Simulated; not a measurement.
# The (111) face of rock-salt CoO (slab Co5O6): surface electronic structure, part 2 of 3

Aim: the bands that angle-resolved photoemission would see on the (111) face of rock-salt CoO (slab Co5O6), and the vacuum level.

DFT, PBE+U, plane-wave PAW, default files, scalar-relativistic.

So far, work function, upper face (eV): step 3 (relaxation) 7.38. Also gap on the k-mesh (eV): step 2 (the crystal that the slab is cut from) 1.21.

In doubt: warnings of the run leave room for a lower electronic state, so energies may not be the lowest and differences between runs may mislead.

### 4. Bands by layer (continued)

Simulated valence spectra by photon energy, shown to 13 eV, since a deeper line would dwarf them at some energies; the 100 % can be that line's tail at the edge; this run's widths, added to any smearing of the DOS itself: Gaussian 0.1 eV, Lorentzian 0.2 eV plus 0.03 an eV of depth. The intensity by binding energy, zero at the Fermi level; values in % of the maximum within 13 eV:

| binding energy (eV) | 21.2 eV | 40.8 eV | 1486.7 eV | 5414.7 eV | 8047.8 eV |
| --- | --- | --- | --- | --- | --- |
| -1.0 | 2.19 | 2.17 | 1.81 | 2.21 | 2.04 |
| -0.5 | 4.05 | 3.99 | 2.94 | 3.35 | 3.00 |
| 0.0 | 22.5 | 22.1 | 11.3 | 11.7 | 9.99 |
| 0.5 | 56.5 | 56.2 | 28.9 | 28.6 | 23.7 |
| 1.0 | 76.7 | 76.4 | 61.3 | 57.5 | 46.6 |
| 1.5 | 75.0 | 75.9 | 86.5 | 81.3 | 66.1 |
| 2.0 | 62.6 | 59.2 | 60.1 | 61.7 | 52.6 |
| 2.5 | 79.9 | 77.6 | 68.3 | 87.0 | 83.8 |
| 3.0 | 67.0 | 63.7 | 63.5 | 73.1 | 67.3 |
| 3.5 | 94.4 | 93.1 | 96.6 | 95.6 | 80.3 |
| 4.0 | 90.0 | 89.8 | 82.5 | 84.3 | 72.2 |
| 4.5 | 66.3 | 67.3 | 69.8 | 74.8 | 65.9 |
| 5.0 | 58.4 | 58.9 | 52.8 | 61.9 | 58.0 |
| 5.5 | 77.9 | 77.5 | 69.0 | 88.4 | 87.5 |
| 6.0 | 78.6 | 71.6 | 72.8 | 96.5 | 97.3 |
| 6.5 | 50.1 | 42.3 | 44.8 | 74.6 | 82.4 |
| 7.0 | 27.1 | 21.6 | 23.6 | 50.6 | 60.1 |
| 7.5 | 10.7 | 8.49 | 9.74 | 21.8 | 26.0 |
| 8.0 | 4.22 | 3.61 | 4.19 | 8.55 | 9.73 |
| 8.5 | 2.35 | 2.13 | 2.57 | 5.16 | 5.68 |
| 9.0 | 1.61 | 1.51 | 1.96 | 4.15 | 4.53 |
| 9.5 | 1.20 | 1.17 | 1.66 | 3.78 | 4.12 |
| 10.0 | 0.938 | 0.945 | 1.50 | 3.69 | 4.03 |
| 10.5 | 0.760 | 0.797 | 1.43 | 3.79 | 4.16 |
| 11.0 | 0.630 | 0.695 | 1.43 | 4.05 | 4.45 |
| 11.5 | - | 0.624 | 1.48 | 4.45 | 4.91 |
| 12.0 | - | 0.579 | 1.59 | 5.02 | 5.56 |
| 12.5 | - | 0.554 | 1.76 | 5.82 | 6.45 |

Maxima picked by a test of local sharpness, so broad peaks and shoulders can be missing; peaks within 0.45 eV of a curve's cut are left out. Valence peaks, by row:

| photon energy (eV) | binding energy (eV) | height (% of the maximum within 13 eV) | main shell | its share (%) |
| --- | --- | --- | --- | --- |
| 21.2 | 5.75 | 84.71 | O 2p | 87.94 |
| 21.2 | 3.75 | 100 | O 2p | 86.55 |
| 21.2 | 2.5 | 80.55 | O 2p | 89.11 |
| 21.2 | 1.25 | 79.6 | O 2p | 85.55 |
| 40.8 | 17.65 | 25.78 | O 2s | 92.32 |
| 40.8 | 5.7 | 81.71 | O 2p | 69.65 |
| 40.8 | 3.75 | 100 | O 2p | 68.55 |
| 40.8 | 2.5 | 78.26 | O 2p | 73.6 |
| 40.8 | 1.3 | 80.61 | O 2p | 65.74 |
| 1487 | 17.7 | 189 | O 2s | 96.46 |
| 1487 | 5.75 | 76.77 | Co 3d | 83.41 |
| 1487 | 3.65 | 100 | Co 3d | 87.93 |
| 1487 | 2.6 | 70.11 | Co 3d | 81.79 |
| 1487 | 1.4 | 88.06 | Co 3d | 89.86 |
| 5415 | 17.75 | 710.8 | O 2s | 94.85 |
| 5415 | 5.8 | 100 | Co 3d | 44.83 |
| 5415 | 4.5 | 75.02 | Co 3d | 56.77 |
| 5415 | 3.65 | 98.24 | Co 3d | 62.89 |
| 5415 | 2.6 | 89.47 | Co 3d | 45.08 |
| 5415 | 1.4 | 82.53 | Co 3d | 67.43 |
| 8048 | 17.75 | 790.7 | O 2s | 93.61 |
| 8048 | 5.8 | 100 | Co 4s | 56.7 |
| 8048 | 4.5 | 66.08 | Co 3d | 40.34 |
| 8048 | 3.6 | 82.07 | Co 3d | 47 |
| 8048 | 2.6 | 86.58 | Co 4s | 44.79 |
| 8048 | 1.4 | 67.03 | Co 3d | 51.96 |

From the Fermi level. The planar mean, electrostatic potential by z:

z (Å), planar mean, electrostatic potential (eV) and a bar from the least value:
```
      0.0        7.4 ##############################
      0.5        7.4 ##############################
      1.0        7.4 ##############################
      1.5        7.4 ##############################
      2.0        7.4 ##############################
      2.5        7.4 ##############################
      3.0        7.4 ##############################
      3.5        7.4 ##############################
      4.0        7.4 ##############################
      4.5        7.4 ##############################
      5.0        7.3 ##############################
      5.5        7.1 ##############################
      6.0        5.7 ############################
      6.5       -2.7 ################
      7.0      -11.9 ###
      7.5      -13.7 #
      8.0       -7.7 #########
      8.5       -2.4 ################
      9.0       -5.6 ############
      9.5       -6.7 ##########
     10.0      -13.0 ##
     10.5       -9.6 ######
     11.0       -4.0 ##############
     11.5       -5.6 ############
     12.0       -5.6 ############
     12.5      -12.8 ##
     13.0      -10.2 #####
     13.5       -4.8 #############
     14.0       -5.3 ############
     14.5       -4.5 #############
     15.0      -12.4 ##
     15.5      -10.7 #####
     16.0       -5.7 ############
     16.5       -4.7 #############
     17.0       -2.2 #################
     17.5      -11.2 ####
     18.0      -14.1 
     18.5       -8.7 #######
     19.0        1.2 #####################
     19.5        6.5 #############################
     20.0        7.2 ##############################
     20.5        7.4 ##############################
     21.0        7.4 ##############################
     21.5        7.4 ##############################
     22.0        7.4 ##############################
     22.5        7.4 ##############################
     23.0        7.4 ##############################
     23.5        7.4 ##############################
     24.0        7.4 ##############################
     24.5        7.4 ##############################
     25.0        7.4 ##############################
```

The intensity has structure finer than the step of the table below, so its rows give means over 1 eV, whole bins alone (the curve runs from -21.1 to 1.43 eV). Peaks (eV: height): O K -5.8: 87.4, -3.8: 99.8, -2.5: 80.5, -1.2: 79.4; O K, E along x -5.8: 96.6, -3.9: 104, -1.4: 82.1; O K, E along y -5.8: 96.6, -3.9: 104, -1.4: 82.1; O K, E along z -5.7: 69.6, -3.5: 105, -2.5: 103, -0.8: 108; Co L-alpha -5.8: 73.9, -3.7: 99.8, -1.5: 87.6.

Shapes are the site's partial DOS without matrix elements, which overweights lines from ligand s bands. Table of intensity by emission energy less the core level's binding energy, zero at the Fermi level; means over each step; values in % of the unpolarised maximum:

| emission energy less the core level's binding energy (eV) | O K | O K, E along x | O K, E along y | O K, E along z | Co L-alpha |
| --- | --- | --- | --- | --- | --- |
| -20 | 0.123 | 0.109 | 0.109 | 0.151 | 0.386 |
| -19 | 0.264 | 0.193 | 0.193 | 0.406 | 0.971 |
| -18 | 0.588 | 0.364 | 0.364 | 1.04 | 2.84 |
| -17 | 0.366 | 0.230 | 0.230 | 0.638 | 1.85 |
| -16 | 0.203 | 0.186 | 0.186 | 0.239 | 0.653 |
| -15 | 0.215 | 0.212 | 0.212 | 0.222 | 0.508 |
| -14 | 0.256 | 0.257 | 0.257 | 0.252 | 0.532 |
| -13 | 0.320 | 0.325 | 0.325 | 0.308 | 0.625 |
| -12 | 0.418 | 0.427 | 0.427 | 0.399 | 0.788 |
| -11 | 0.579 | 0.594 | 0.594 | 0.549 | 1.06 |
| -10 | 0.873 | 0.896 | 0.896 | 0.825 | 1.54 |
| -9 | 1.55 | 1.58 | 1.58 | 1.48 | 2.59 |
| -8 | 5.17 | 4.98 | 4.98 | 5.56 | 6.44 |
| -7 | 30.5 | 30.9 | 30.9 | 29.8 | 25.8 |
| -6 | 77.4 | 84.0 | 84.0 | 64.1 | 65.9 |
| -5 | 64.7 | 70.3 | 70.3 | 53.6 | 66.1 |
| -4 | 86.5 | 91.2 | 91.2 | 77.0 | 88.7 |
| -3 | 78.7 | 70.5 | 70.5 | 95.1 | 78.5 |
| -2 | 70.2 | 68.3 | 68.3 | 74.1 | 73.6 |
| -1 | 74.4 | 66.9 | 66.9 | 89.3 | 64.2 |
| 0 | 26.5 | 19.8 | 19.8 | 38.6 | 16.3 |

Sums over each group's atoms; left-over states aren't shared out by site. Site centres, by row:

| group | element | shell | occupied states | centre of occupied part (eV) | centre up to the window's top (eV) |
| --- | --- | --- | --- | --- | --- |
| layer 1 | O | 2s | 1.85 | -16.79 | -16.5 |
| layer 1 | O | 2p | 4.854 | -3.228 | -2.595 |
| layer 2 | Co | 4s | 0.4767 | -10.43 | -9.863 |
| layer 2 | Co | 3d | 7.266 | -3.713 | -2.2 |
| layer 3 | O | 2s | 1.858 | -17.24 | -16.82 |
| layer 3 | O | 2p | 5.115 | -3.765 | -3.401 |
| middle | O | 2s | 3.699 | -17.31 | -16.75 |
| middle | O | 2p | 10.36 | -3.817 | -3.591 |
| middle | Co | 4s | 0.5051 | -9.695 | -8.345 |
| middle | Co | 3d | 7.296 | -3.828 | -2.374 |
| other layers | Co | 4s | 1.489 | -9.9 | -8.967 |
| other layers | Co | 3d | 21.85 | -3.794 | -2.287 |
| other layers | O | 2s | 3.708 | -17.01 | -16.66 |
| other layers | O | 2p | 9.97 | -3.504 | -2.993 |

Shapes are the site's partial DOS without matrix elements, which overweights lines from ligand s bands. Emission peaks, by row:

| line | energy (eV) | height (%) |
| --- | --- | --- |
| O K | -5.8 | 87.4 |
| O K | -3.75 | 100 |
| O K | -2.5 | 80.67 |
| O K | -1.15 | 79.46 |
| O K, E along x | -5.8 | 96.79 |
| O K, E along x | -3.85 | 104.1 |
| O K, E along x | -2.5 | 69.37 |
| O K, E along x | -1.35 | 82.32 |
| O K, E along y | -5.8 | 96.79 |
| O K, E along y | -3.85 | 104.1 |
| O K, E along y | -2.5 | 69.38 |
| O K, E along y | -1.35 | 82.32 |
| O K, E along z | -5.7 | 69.6 |
| O K, E along z | -3.45 | 105.4 |
| O K, E along z | -2.5 | 103.3 |
| O K, E along z | -0.75 | 108.4 |
| Co L-alpha | -5.75 | 73.91 |
| Co L-alpha | -3.65 | 100 |
| Co L-alpha | -1.45 | 87.71 |

Recipe: projected DOS times atomic cross section and asymmetry factor (linear light, 10° from the polarisation), occupied states only, Fermi edge at 77 K, a Lorentzian width of 0.2 eV growing by 0.03 eV per eV of binding energy, and a resolution of 0.1 eV. Each atom is damped by exp[−depth/(λ cos θ)], θ = 45° from the normal, λ from the universal curve. Curves are cut 10 eV under the photon energy, above any shell that the free atom's threshold puts out of reach, or at the lower edge of the window: 11.2 eV at 21.2 eV, 21.1 eV at 40.8 eV, 21.1 eV at 1486.7 eV, 21.1 eV at 5414.7 eV and 21.1 eV at 8047.8 eV. A star in tables and legends marks shells that hold the states left over by the projection (0.7 % of the filled ones), a stand-in for orbitals that the files don't project on. Matrix elements of the solid and inelastic losses aren't modelled, nor non-dipole terms, which matter above 3 keV.

How the area divides among the shells (%):

| shell | 21.2 eV | 40.8 eV | 1486.7 eV | 5414.7 eV | 8047.8 eV |
| --- | --- | --- | --- | --- | --- |
| O 2s | 0.0 | 7.8 | 42.8 | 69.3 | 71.4 |
| O 2p | 88.0 | 65.3 | 4.0 | 1.4 | 0.9 |
| Co 4s | 0.1 | 0.2 | 3.4 | 13.8 | 18.5 |
| Co 3d | 11.8 | 26.7 | 49.5 | 15.2 | 8.9 |

Regions along c: top from 15.8 to 22.5 Å, middle from 9.9 to 15.4 Å.

The largest force component on a free atom is 0.043 eV/Å, a little over the usual target of 0.03 eV/Å. At the Fermi level the DOS is 3.56 states/eV a cell, and on the broadened curves O 2p holds 65 % of the total there.

### 5. A slab without images along the normal

Cutting the Coulomb interaction along the normal removes the images by another route.

input.yaml

```yaml
crystal:
  lattice:
    - [3.0143962082, 0.0, 0.0]
    - [1.5071981041, 2.6105436934, 0.0]
    - [0.0, 0.0, 25.3062209878]
  atoms:
    - { symbol: O, position: [0.6666380437, 0.6666380437, 0.7319701593] }
    - { symbol: Co, position: [0.3333167512, 0.3333167512, 0.7019025851], spin: 2.0 }
    - { symbol: O, position: [-1.26104e-05, -1.26104e-05, 0.6457274949] }
    - { symbol: Co, position: [0.6666133457, 0.6666133457, 0.5999253371], spin: 2.0 }
    - { symbol: O, position: [0.3333333333, 0.3333333333, 0.548629232] }
    - { symbol: Co, position: [0.0, 1.0, 0.5], spin: 2.0 }
    - { symbol: O, position: [0.6666666667, 0.6666666667, 0.451370768] }
    - { symbol: Co, position: [0.3333866543, 0.3333866543, 0.4000746629], spin: 2.0 }
    - { symbol: O, position: [1.26104e-05, 1.26104e-05, 0.3542725051] }
    - { symbol: Co, position: [0.6666832488, 0.6666832488, 0.2980974149], spin: 2.0 }
    - { symbol: O, position: [0.3333619563, 0.3333619563, 0.2680298407] }
  periodic: [true, true, false]
magnetization:
  spin_polarized: true
kpoints:
  mp_grid: { grid: [18, 18, 1] }
scf:
  occupations: { method: fermi_dirac, width: 0.05 }
  n_extra_bands: 10
hamiltonian:
  xc: pbe
  pseudopotentials: { kind: paw }
  hubbard:
    projectors: ortho-atomic
    sites: [{ species: Co, l: d, u_eff: 3.3 }]
output:
  forces: true
  write_potential: true
  volumetric_format: []
  dos:
    projected: true
    de: 0.05
    e_range: [-30, 12]
    method: { smearing: { sigma: 0.15, scheme: gaussian } }
```

Launch:

```bash
$ dft run input.yaml --threads 4 --pin off --max-ram 14336MiB --backend cpu --events-out ev --progress --plain --runs-dir out
```

The job ended after 8 min (4 threads of Arm Neoverse V2, shared host; peak memory 6.1 GiB; 31 min of CPU time).

Numbers from this step:

```
free energy               : -29021.5742 eV
energy at zero smearing   : -29021.5592 eV
Fermi energy              : -7.382 eV
absolute magnetization    : 13.61 μB
DOS at the Fermi level    : 3.545 states/eV/cell
work function, upper face : 7.381 eV
work function, lower face : 7.381 eV
```

The DOS has structure finer than the step of the table below, so its rows give means over 1 eV, whole bins alone (the curve runs from -21.1 to 3.33 eV). Peaks (eV: height): total -17.6: 15.4, -5.7: 14.0, -3.8: 16.2, -1.5: 13.6; Co 3d -5.7: 6.97, -3.7: 8.90, -1.5: 8.80, 2.1: 9.96; O 2p -5.7: 6.29, -3.9: 7.35, -2.5: 5.93, -1.2: 5.10; Co 4s -18.3: 0.776, -6.5: 0.501, -2.6: 0.317, 2.5: 0.165; Co 4p* -5.7: 0.161, -3.9: 0.126, -2.5: 0.113, -1.2: 0.105.

* holds the states left over by the projection beside any projected weight of its own. DOS against E, zero at the Fermi level; means over each step; values in states/eV/cell:

| E (eV) | total | Co 3d | O 2p | Co 4s | Co 4p* | O 2s |
| --- | --- | --- | --- | --- | --- | --- |
| -20 | 6.2e-4 | 0 | 0 | 2.3e-4 | 2.7e-7 | 3.9e-4 |
| -19 | 1.27 | 0.00788 | 0.00638 | 0.336 | 0.00225 | 0.916 |
| -18 | 9.03 | 0.346 | 0.0423 | 0.563 | 0.0175 | 8.03 |
| -17 | 1.70 | 0.0914 | 0.00971 | 0.0349 | 0.00374 | 1.56 |
| -16 | 0 | 0 | 0 | 0 | 0 | 0 |
| -15 | 0 | 0 | 0 | 0 | 0 | 0 |
| -14 | 0 | 0 | 0 | 0 | 0 | 0 |
| -13 | 0 | 0 | 0 | 0 | 0 | 0 |
| -12 | 0 | 0 | 0 | 0 | 0 | 0 |
| -11 | 0 | 0 | 0 | 0 | 0 | 0 |
| -10 | 0 | 0 | 0 | 0 | 0 | 0 |
| -9 | 0 | 0 | 0 | 0 | 0 | 0 |
| -8 | 0.183 | 0.0664 | 0.0878 | 0.0260 | 6.7e-4 | 0.00172 |
| -7 | 3.38 | 1.36 | 1.64 | 0.337 | 0.0215 | 0.0255 |
| -6 | 11.8 | 6.00 | 5.21 | 0.426 | 0.121 | 0.0806 |
| -5 | 8.58 | 4.65 | 3.57 | 0.180 | 0.0955 | 0.0786 |
| -4 | 12.6 | 6.90 | 5.29 | 0.135 | 0.106 | 0.120 |
| -3 | 10.9 | 5.86 | 4.56 | 0.224 | 0.0972 | 0.115 |
| -2 | 9.71 | 5.37 | 4.01 | 0.121 | 0.0941 | 0.107 |
| -1 | 9.93 | 5.16 | 4.54 | 0.0766 | 0.0889 | 0.0640 |
| 0 | 3.50 | 1.08 | 2.34 | 0.0155 | 0.0465 | 0.0229 |
| 1 | 0.514 | 0.187 | 0.320 | 0.00111 | 0.00527 | 0.00107 |
| 2 | 7.64 | 6.90 | 0.482 | 0.0865 | 0.0665 | 0.111 |

Simulated valence spectra by photon energy, shown to 13 eV, since a deeper line would dwarf them at some energies; the 100 % can be that line's tail at the edge; this run's widths, added to any smearing of the DOS itself: Gaussian 0.45 eV, Lorentzian 0.2 eV plus 0.05 an eV of depth. Intensity against binding energy, zero at the Fermi level; values in % of the maximum within 13 eV:

| binding energy (eV) | 21.2 eV | 60 eV | 150 eV | 1486.7 eV | 5950 eV |
| --- | --- | --- | --- | --- | --- |
| -1.0 | 2.69 | 2.57 | 2.35 | 2.36 | 2.77 |
| -0.5 | 5.43 | 5.06 | 4.32 | 4.07 | 4.49 |
| 0.0 | 24.9 | 22.2 | 16.7 | 14.0 | 14.4 |
| 0.5 | 58.8 | 53.8 | 41.3 | 34.8 | 34.5 |
| 1.0 | 81.1 | 78.9 | 72.6 | 69.6 | 67.1 |
| 1.5 | 81.2 | 83.4 | 88.7 | 92.7 | 89.6 |
| 2.0 | 70.3 | 66.7 | 68.3 | 71.5 | 73.7 |
| 2.5 | 77.7 | 72.1 | 68.9 | 70.5 | 81.5 |
| 3.0 | 78.0 | 74.6 | 76.0 | 78.5 | 86.7 |
| 3.5 | 96.5 | 97.3 | 98.4 | 98.5 | 99.0 |
| 4.0 | 93.3 | 91.2 | 89.1 | 89.7 | 91.8 |
| 4.5 | 72.1 | 72.8 | 73.3 | 75.3 | 79.5 |
| 5.0 | 67.6 | 67.5 | 65.1 | 65.1 | 72.6 |
| 5.5 | 78.7 | 77.6 | 74.2 | 72.6 | 86.5 |
| 6.0 | 76.0 | 68.9 | 69.9 | 73.0 | 91.4 |
| 6.5 | 51.2 | 41.3 | 43.3 | 49.1 | 70.9 |
| 7.0 | 27.7 | 20.8 | 21.9 | 26.1 | 44.9 |
| 7.5 | 12.7 | 9.40 | 10.0 | 12.4 | 22.6 |
| 8.0 | 5.77 | 4.58 | 4.80 | 5.91 | 10.5 |
| 8.5 | 3.22 | 2.77 | 2.87 | 3.55 | 6.32 |
| 9.0 | 2.18 | 1.97 | 2.04 | 2.63 | 4.94 |
| 9.5 | 1.62 | 1.53 | 1.58 | 2.17 | 4.39 |
| 10.0 | 1.26 | 1.24 | 1.29 | 1.91 | 4.21 |
| 10.5 | 1.02 | 1.05 | 1.10 | 1.78 | 4.25 |
| 11.0 | 0.845 | 0.917 | 0.972 | 1.73 | 4.48 |
| 11.5 | - | 0.827 | 0.889 | 1.76 | 4.87 |
| 12.0 | - | 0.770 | 0.841 | 1.85 | 5.45 |
| 12.5 | - | 0.741 | 0.825 | 2.02 | 6.27 |

The planar mean, electrostatic potential oscillates, so the rows of the table below give means over windows of 2.51 Å about each position, cut where the curve ends. Its maxima inside the range that stand out by 2 % of the span (Å: eV): 8.4: -1.92, 10.9: -3.86, 11.8: -4.78, 13.4: -4.85, 14.3: -3.86, 16.8: -2.08. Its minima: 7.2: -14.0, 10.2: -13.4, 11.4: -5.55, 12.7: -13.5, 13.9: -5.60, 15.2: -13.5, 18.0: -14.1.

From the Fermi level. Planar mean, electrostatic potential against z; means over each step:

z (Å), planar mean, electrostatic potential (eV) and a bar from the least value:
```
     1.25        7.4 ##############################
     3.76        7.4 ##############################
     6.27       -1.3 #############
     8.79       -7.0 #
    11.29       -7.5 
    13.80       -7.5 
    16.31       -7.0 #
    18.82       -2.9 #########
    21.33        7.4 ##############################
    23.84        7.4 ##############################
    26.35        7.4 ##############################
    28.86        7.4 ##############################
    31.37        7.4 ##############################
    33.88        7.4 ##############################
    36.40        7.4 ##############################
    38.91        7.4 ##############################
    41.41        7.4 ##############################
    43.92        7.4 ##############################
    46.43        7.4 ##############################
```

Spectra as before, but with a recipe of its own (widths, and in some runs the light), which changes peak heights and what is resolved: Gaussian 0.45 eV, Lorentzian 0.2 eV plus 0.05 times the binding energy, unpolarised light, analyser at 54.7°, emission 60° from the normal, Fermi edge at 300 K; some photon energies differ too.

The two runs compared:

| quantity | this run | base run | difference |
| --- | --- | --- | --- |
| work function, upper face (eV) | 7.3815 | 7.383 | -0.00150 |
| work function, lower face (eV) | 7.3815 | 7.383 | -0.00150 |
| DOS at the Fermi level (states/eV/cell) | 3.5452 | 3.5593 | -0.0141 |

The work function move by 0.00 eV at most against the base run, so this change doesn't matter for them.

[end of part 2 of 3]

[Logs are printed without paths, hosts, clocks, repeated set-up lines and the standing remarks that a program may print on its own settings, such as how far it seeks lower states.]

[Hosts, paths, dates, database ids (printed as entryN), source tags and the programs' standing remarks are cut or masked in the printed files.]

[Maps of the electrostatic potential energy from the program leave out the sawtooth potential of an applied field or a dipole correction, so their vacuum need not be flat; work functions include it.]
